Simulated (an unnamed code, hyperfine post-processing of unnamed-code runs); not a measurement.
# Where the muon stops in ScF3, part 2 of 2

Wanted: stable muon positions in ScF3, their energies and their couplings to electrons and nuclei. The muon is a hydrogen atom in the runs.

unnamed code; PBE.

So far. Step 2 (Start at (0.474, 0.933, 0.850), cell charge +1): With ¹⁹F at 1.15 Å and ¹⁹F at 1.15 Å as the nearest spin-1/2 nuclei, the zero-field signal is simulated from their dipoles alone. Step 3 (Start at (0.474, 0.933, 0.850), neutral cell): Nearest to the muon at the end: F 2.16 Å, F 2.17 Å, F 2.19 Å, F 2.61 Å, F 2.61 Å, F 2.70 Å. The cell keeps 1.00 μB; muon coupling A_iso 4719 MHz.

### 5. Start at (0.466, 0.657, 0.476), neutral cell

Level of this step: DFT, PBE, plane-wave PAW, PAW set soft_2, collinear spin, scalar-relativistic (unnamed code).

The electron is added to the relaxed positive state, to see whether it binds there.

File input.yaml:

```yaml
crystal:
  lattice:
    - [2.62222037, 4.54181892, 0.0]
    - [0.0, -3.02787928, 4.70307]
    - [7.86666112, -4.54181892, 0.0]
  atoms:
    - { symbol: Sc, position: [-0.0059884101, 0.0037074376, -0.0062711557] }
    - { symbol: Sc, position: [0.5134023759, 0.0544246216, 0.5099198667] }
    - { symbol: Sc, position: [0.7541228161, 0.5059584878, 0.7650680893] }
    - { symbol: Sc, position: [0.2421610647, 0.4949524573, 0.2294087194] }
    - { symbol: F, position: [0.6491996965, 0.7210851983, 0.5530473114] }
    - { symbol: F, position: [0.176191396, 0.7498708008, 0.0552926276] }
    - { symbol: F, position: [0.1831295388, 0.7785227867, 0.6823651779] }
    - { symbol: F, position: [0.6769907636, 0.7461432494, 0.1784954273] }
    - { symbol: F, position: [0.7368758017, 0.7773146734, 0.8618986632] }
    - { symbol: F, position: [0.3094516959, 0.7145377835, 0.4016821091] }
    - { symbol: F, position: [0.8234800347, 0.2707921621, 0.9469609746] }
    - { symbol: F, position: [0.293578214, 0.2454435501, 0.4299689858] }
    - { symbol: F, position: [0.3184481362, 0.2581350946, 0.8111891468] }
    - { symbol: F, position: [0.8134992951, 0.2684244165, 0.3197788621] }
    - { symbol: F, position: [0.7750462763, 0.2722821168, 0.6324065953] }
    - { symbol: F, position: [0.24870221, 0.2309386217, 0.126889633] }
    - { symbol: H, position: [0.4661290947, 0.6574665416, 0.4763189664], spin: 0.8 }
magnetization:
  spin_polarized: true
kpoints:
  mp_grid: { grid: [2, 2, 2] }
scf:
  lower_state_search: "off"
  occupations: { method: fermi_dirac, width: 0.02 }
hamiltonian:
  xc: pbe
output:
  efg: { contact_densities: true, quadrupole_moments_barn: { Sc: -0.22 } }
  forces: true
# [... lines on directions and stored grids left out ...]
relax:
  f_tol: 0.03
  max_steps: 35
```

Command:

```sh
> dft run input.yaml --threads 2 --pin off --max-ram 5120MiB --backend cpu --events-out ev --progress --plain --runs-dir out
```

Numbers of over 12 decimals in the logs are rounded to 6 here.

What it wrote:

```text
[...]
Crystal: 17 atoms, lattice volume = 224.048 Å³
Basis set: ecut = 420 eV, 4409 PW (Γ), exchange–correlation on 72×80×128 points (8 copies of the dense FFT grid, shifted against one another)
Bands: 82, of which v1, the nominal top of the filled ones, is band 65 counted from 1 (64 counted from 0)
Symmetry: 1 space group operations
[...]
k-points: 8
[...]
Starting moments: Σ|m| = 0.8 μB on 1 of 17 sites
[...]
SCF iter   1: F=—  HF=-18295.645868 eV  |F-HF|=—  |Δ(HF+E_count)|=         —  Δρ=6.49e-2 (↑6.49e-2 ↓6.26e-2)  dr2=4.53e1  dr2_m=2.46e-1  M=0.012 μB ∫|m|=0.189 μB  β_m=0.30  ethr=3.10e-3  ⟨swp⟩=6.1  Hψ=4378  notcnv=0  defer=1
[...]
spin=Collinear: Kerker preconditioning applied to the charge; magnetization (m = ρ↑ − ρ↓) channel mixes plain (no charge-response kernel on spin).
[...]
F+E_penalty+E_count = -18285.70952462 eV   max|allowed force component| = 9.357e-3 eV/Å
  atoms:
    - { symbol: Sc, position: [-0.025061, -0.011053, -0.016036] }
    - { symbol: Sc, position: [0.542724, 0.094086, 0.533914] }
    - { symbol: Sc, position: [0.753278, 0.493037, 0.742891] }
    - { symbol: Sc, position: [0.231840, 0.481179, 0.232007] }
    - { symbol: F, position: [0.654745, 0.748864, 0.552761] }
    - { symbol: F, position: [0.163625, 0.739164, 0.058303] }
    - { symbol: F, position: [0.189188, 0.789412, 0.685776] }
    - { symbol: F, position: [0.664481, 0.737229, 0.175570] }
    - { symbol: F, position: [0.714367, 0.739645, 0.867290] }
    - { symbol: F, position: [0.310697, 0.735024, 0.392392] }
    - { symbol: F, position: [0.807503, 0.253030, 0.942280] }
    - { symbol: F, position: [0.295280, 0.253123, 0.426682] }
    - { symbol: F, position: [0.313524, 0.238552, 0.816975] }
    - { symbol: F, position: [0.813010, 0.291682, 0.326075] }
    - { symbol: F, position: [0.876687, 0.261938, 0.646682] }
    - { symbol: F, position: [0.213829, 0.210145, 0.128642] }
    - { symbol: H, position: [0.454703, 0.694942, 0.462216] }
[key lines of the parts left out:]
SCF converged after 8 iterations
Magnetization: 1.0000 μB (65.0000 up, 64.0000 down)
Free energy (F): -18285.709525 eV
Fermi energy:    7.677054 eV
```

It took 6.9 min on 2 threads of Arm Neoverse N1, shared host; peak memory 0.71 GiB.

The steps of the relaxation:

```csv
step,energy less that of the first step (eV),largest force component (eV/Å)
1,0.0000,0.2947
2,-0.0449,0.2054
3,-0.0753,0.0799
4,-0.0791,0.0984
5,-0.0828,0.1436
6,-0.0856,0.1323
7,-0.0988,0.5178
8,-0.1181,0.4971
9,-0.2119,0.4125
10,-0.2533,0.3832
11,-0.2705,0.2156
12,-0.2843,0.1815
13,-0.2897,0.1282
14,-0.2948,0.0898
15,-0.2961,0.0372
16,-0.2963,0.0094
```

The atoms that moved most (Å):

```csv
atom,dx,dy,dz,length
F15,0.379,0.428,-0.049,0.574
Sc2,0.266,-0.096,0.187,0.338
H17,-0.141,-0.101,0.176,0.247
Sc3,-0.177,0.136,-0.061,0.231
F9,-0.017,-0.013,-0.177,0.178
F16,-0.078,-0.103,-0.098,0.162
F14,0.048,-0.101,0.109,0.157
Sc1,-0.127,0.002,-0.069,0.145
```

Final coordinates:

```xyz
17
Lattice="2.6222 4.5418 0.0000 0.0000 -3.0279 4.7031 7.8667 -4.5418 0.0000" Properties=species:S:1:pos:R:3 pbc="T T T"
Sc   -0.1919   -0.0075   -0.0520
Sc    5.6233   -0.2449    0.4425
Sc    7.8193   -1.4457    2.3188
Sc    2.4331   -1.4577    2.2630
F     6.0653   -1.8043    3.5220
F     0.8877   -1.7597    3.4763
F     5.8909   -4.6457    3.7127
F     3.1236   -0.0117    3.4672
F     8.6959   -2.9341    3.4786
F     3.9015   -2.5966    3.4569
F     9.5300   -1.3783    1.1900
F     4.1309   -1.3632    1.1905
F     7.2490   -3.0089    1.1219
F     4.6970    1.3284    1.3718
F     7.3861    0.2515    1.2319
F     1.5727   -0.2494    0.9883
H     4.8284   -2.1383    3.2684
```

Nearest to the muon at the end: F 1.05 Å, F 1.31 Å, F 2.32 Å, Sc 2.33 Å, Sc 2.69 Å, F 2.73 Å. The cell keeps 1.00 μB; muon coupling A_iso -3.236 MHz.

### 6. The sites together

```csv
start,cell charge,energy above the lowest of this charge (eV),nearest atoms (Å),A_iso (MHz),Δ (μs⁻¹)
1,+1,0.00,"F 1.15, F 1.15",-,1.516
1,0,0.00,"F 2.16, F 2.17",4719,-
2,+1,0.37,"F 1.16, F 1.17",-,1.468
2,0,0.84,"F 1.05, F 1.31",-3.236,-
```

### 7. Summary of results

```
lowest site found, positive muon : F 1.15, F 1.15 Å; Δ 1.516 μs⁻¹
lowest site found, muonium       : F 2.16, F 2.17 Å; A_iso 4719 MHz
```

**Reading.** The positive muon sits between two fluorines, the F–μ–F state. The lowest neutral state keeps 106 % of free muonium's measured coupling (4463 MHz, which PBE overshoots by a few per cent), a compact atom in a cage. In zero field the polarisation of the positive muon would oscillate slowly, by dipolar coupling to the two nearest spins. Free of nuclear spins, muonium would precess near 14 MHz per mT in a weak transverse field; couplings to neighbouring nuclei split and damp that line. Only a few starting points were tried, so a lower site may exist. The muon is held at rest: its zero-point motion, several tenths of an eV, can reorder sites and changes contact couplings. A charged cell sits in a uniform background, and the muon's images lie only 5.2 Å apart, which can shift site energies by tenths of an eV. Semilocal functionals tend to spread the electron of a neutral centre too far.

[Logs are printed without paths, hosts, clocks, repeated set-up lines and the standing remarks that a program may print on its own settings, such as how far it seeks lower states.]

[Hosts, paths, dates, database ids (printed as entryN), source tags and the programs' standing remarks are cut or masked in the printed files.]
